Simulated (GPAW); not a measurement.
# PbS (Galena): optical spectrum from first principles, part 2 of 2

Aim: the dielectric function of PbS (Galena), and the optical constants that follow from it. The cell comes from an older database entry, whose edges can differ from later determinations, mostly by under a per cent.

GPAW 26.7.0; DFT, LDA, plane-wave PAW (GPAW data sets), scalar-relativistic, RPA, optical limit.

So far. Step 2 (Ground state): There is a gap, 0.87 eV on this mesh (points off the mesh can give less), so no carriers' term is needed.

The database entry behind the starting cell differs from later determinations by our own check (about 0.1 % short), so it need not match the best structure at ambient conditions.

### 4. Dielectric function, RPA

Transitions between filled and empty bands, summed over the zone, give the optical response, so mesh, band count and broadening shape it.

The induced potential is part of this response.

This step: DFT, LDA, plane-wave PAW (GPAW data sets), scalar-relativistic, RPA, optical limit (GPAW 26.7.0).

Input file df.py:

```python
from gpaw.response.df import DielectricFunction

df = DielectricFunction('full.gpw', frequencies={'type': 'nonlinear', 'domega0': 0.03, 'omega2': 8},
                        ecut=80,
                        eta=0.1,
                        nbands=37,
                        txt='df.txt')
for direction in ['x']:
    df.get_dielectric_function(xc='RPA', direction=direction, filename=f'df_{direction}.csv')
```

On the command line:

```console
$ OMP_NUM_THREADS=1 python df.py
```

Output:

```text
Using integrator: PointIntegrator
NonLinearFrequencyDescriptor(from 0.000 to 49.845 eV, 465 points)
Nonperiodic BCs:  [False False False]
Using integrator: PointIntegrator
NonLinearFrequencyDescriptor(from 0.000 to 49.845 eV, 465 points)
Nonperiodic BCs:  [False False False]

Calculating chi0 body with:
    Ground state adapter containing:
    Number of spins: 1
    Number of kpoints: 4096
    Number of irreducible kpoints: 145
    Number of completely occupied states: 10
    Number of partially occupied states: 10

    Linear response parametrization:
    q_c: [0.0, 0.0, 0.0]
    Number of frequency points: 465
    Planewave cutoff: 80.0
    Number of bands: 37
    Number of planewaves: 65
    Broadening (eta): 0.1

Integrating chi0 body.

Symmetries of q_c:
    Direct symmetries (Uq -> q): 48
    Indirect symmetries (TUq -> q): 0
In total 48 allowed symmetries.

145 groups of equivalent kpoints. 96.4599609375% reduction.

Integral kind: spectral function

Calculating chi0 optical extensions with:
    Ground state adapter containing:
    Number of spins: 1
    Number of kpoints: 4096
    Number of irreducible kpoints: 145
    Number of completely occupied states: 10
    Number of partially occupied states: 10

    Linear response parametrization:
    Number of frequency points: 465
    Planewave cutoff: 80.0
    Number of bands: 37
    Number of planewaves: 65
    Broadening (eta): 0.1
Integrating chi0 head and wings.

Symmetries of q_c:
    Direct symmetries (Uq -> q): 48
    Indirect symmetries (TUq -> q): 0
In total 48 allowed symmetries.

145 groups of equivalent kpoints. 96.4599609375% reduction.

Integral kind: spectral function wings
```

Elapsed: 33 s, on 1 thread of Arm Neoverse V1, shared host; peak memory 0.32 GiB.

Read-outs, printed or worked out from the files:

```
electronic dielectric constant ε∞, mean over x, y and z (by symmetry where fewer were run) : 23.59
centre of weight of the strongest loss peak in the window                                  : 15.38 eV
```

Sum at mesh points, not converged in k; values under the direct gap are tails of Lorentzian lines. The Im ε, E ∥ x by photon energy; read off at these points:

```csv
photon energy (eV),"Im ε, E ∥ x"
0.0,0
0.2,5.51
1.0,3.44
2.0,16.6
3.0,31.3
4.0,11.5
5.0,4.44
6.0,2.88
7.0,2.82
8.0,1.93
9.0,2.07
10.0,1.74
11.0,1.33
12.0,1.23
13.0,1.51
14.0,0.640
15.0,0.418
16.0,0.351
17.0,0.291
18.0,0.467
19.0,0.723
20.0,0.557
21.0,0.658
22.0,0.309
23.0,0.230
24.0,0.233
```

The reflectivity at normal incidence, E ∥ x has structure finer than the step of the table below, so its rows give means over 0.5 eV, whole bins alone (the curve runs from 0 to 25.0 eV). Peaks (eV: height): 3.55: 65.3, 4.56: 64.5, 7.50: 44.0, 8.70: 32.6, 13.25: 37.4, 21.48: 11.2.

Sum at mesh points, not converged in k. Reflectivity at normal incidence, E ∥ x against photon energy; means over each step:

photon energy (eV), reflectivity at normal incidence, E ∥ x (%) and a bar:
```
      0.5       39.8 ##################
      1.0       40.8 ###################
      1.5       43.6 ####################
      2.0       47.5 ######################
      2.5       52.5 #########################
      3.0       60.0 ############################
      3.5       63.7 ##############################
      4.0       56.6 ###########################
      4.5       61.8 #############################
      5.0       57.5 ###########################
      5.5       53.1 #########################
      6.0       50.6 ########################
      6.5       40.1 ##################
      7.0       33.9 ###############
      7.5       38.8 ##################
      8.0       26.0 ############
      8.5       28.3 #############
      9.0       30.3 ##############
      9.5       31.3 ##############
     10.0       28.6 #############
     10.5       27.4 ############
     11.0       26.8 ############
     11.5       23.3 ##########
     12.0       22.2 ##########
     12.5       21.4 #########
     13.0       27.1 ############
     13.5       35.0 ################
     14.0       31.8 ##############
     14.5       27.0 ############
     15.0       22.4 ##########
     15.5       16.0 #######
     16.0       12.3 #####
     16.5        7.9 ###
     17.0        4.1 #
     17.5        2.8 
     18.0        2.6 
     18.5        3.4 #
     19.0        5.4 ##
     19.5        6.7 ##
     20.0        6.6 ##
     20.5        5.4 ##
     21.0        7.7 ###
     21.5       10.7 ####
     22.0        8.1 ###
     22.5        5.7 ##
     23.0        4.1 #
     23.5        3.1 
     24.0        2.6 
     24.5        2.3
```

Sum at mesh points, not converged in k; values under the direct gap are tails of Lorentzian lines. Table of Im ε, E ∥ x by photon energy; read off at these points:

```csv
photon energy (eV),without local fields,with local fields
0.0,0,0
0.2,5.57,5.51
1.0,3.61,3.44
2.0,18.1,16.6
3.0,32.9,31.3
4.0,12.5,11.5
5.0,4.75,4.44
6.0,3.11,2.88
7.0,3.49,2.82
8.0,2.89,1.93
9.0,2.93,2.07
10.0,2.43,1.74
11.0,1.76,1.33
12.0,1.46,1.23
13.0,0.822,1.51
14.0,0.548,0.640
15.0,0.400,0.418
16.0,0.332,0.351
17.0,0.280,0.291
18.0,0.485,0.467
19.0,0.624,0.723
20.0,0.487,0.557
21.0,0.558,0.658
22.0,0.222,0.309
23.0,0.179,0.230
24.0,0.181,0.233
```

The loss function −Im 1/ε at q → 0, E ∥ x has structure finer than the step of the table below, so its rows give means over 1 eV, whole bins alone (the curve runs from 0 to 25.0 eV). Peaks (eV: height): 15.2: 2.53, 21.8: 1.87.

Sum at mesh points, not converged in k; values under the direct gap are tails of Lorentzian lines. The loss function −Im 1/ε at q → 0, E ∥ x by energy loss; means over each step:

| energy loss (eV) | loss function −Im 1/ε at q → 0, E ∥ x |
| --- | --- |
| 1 | 0.0108 |
| 2 | 0.0213 |
| 3 | 0.0340 |
| 4 | 0.0686 |
| 5 | 0.113 |
| 6 | 0.207 |
| 7 | 0.312 |
| 8 | 0.437 |
| 9 | 0.416 |
| 10 | 0.542 |
| 11 | 0.692 |
| 12 | 0.787 |
| 13 | 0.744 |
| 14 | 1.36 |
| 15 | 2.26 |
| 16 | 2.11 |
| 17 | 1.01 |
| 18 | 0.704 |
| 19 | 0.879 |
| 20 | 1.11 |
| 21 | 1.22 |
| 22 | 1.57 |
| 23 | 0.902 |
| 24 | 0.660 |

Optical constants at common wavelengths, from n + ik = √ε:

```
wavelength (nm)     n      k  R (%)     1/α
           1064  4.59  0.577   41.9  147 nm
            532  4.89  1.995   49.4   21 nm
            450  4.50  3.145   55.2   11 nm
            365  2.41  3.884   63.9  7.5 nm
            308  1.89  3.019   56.7  8.1 nm
            248  0.97  2.277   57.1  8.7 nm
            193  0.81  1.468   40.3   10 nm
```

Below the direct gap, k and the depth come from the tails of the Lorentzian lines, not from transitions.

### 5. Outcome

| Quantity | Value |
| --- | --- |
| electronic dielectric constant ε∞, mean over x, y and z (by symmetry where fewer were run) (RPA) | 23.6 |
| centre of weight of the strongest loss peak in the window, first axis | 15.4 eV |

In words: At this level (LDA, RPA) PbS has ε∞ = 23.6 and n = 4.33 at 1550 nm. On the mesh the gap is 0.19 eV and the least direct gap 0.19 eV. Local fields change the static value along x from 25.16 to 23.59 (-6 %). Excitons and phonon-assisted transitions are missing; LDA gaps are as a rule too small, which pulls the onset down and ε∞ up, while the missing spin-orbit coupling works the other way with such heavy atoms. Spin-orbit coupling is left out although heavy atoms are present. The gap is small and seen on the mesh alone; bands may touch between the points, and no carriers' term was added. The sum runs over mesh points 0.11 Å⁻¹ apart with no interpolation, so peaks are partly noise of the mesh; over so small a direct gap single mesh points weigh heavily, so ε∞, n and their changes from run to run can be far off.

[Machine, clock and banner lines and Python warnings are left out of the logs.]

[Logs are printed without paths, hosts, clocks, repeated set-up lines and the standing remarks that a program may print on its own settings, such as how far it seeks lower states.]

[Hosts, paths, dates, database ids (printed as entryN), source tags and the programs' standing remarks are cut or masked in the printed files.]
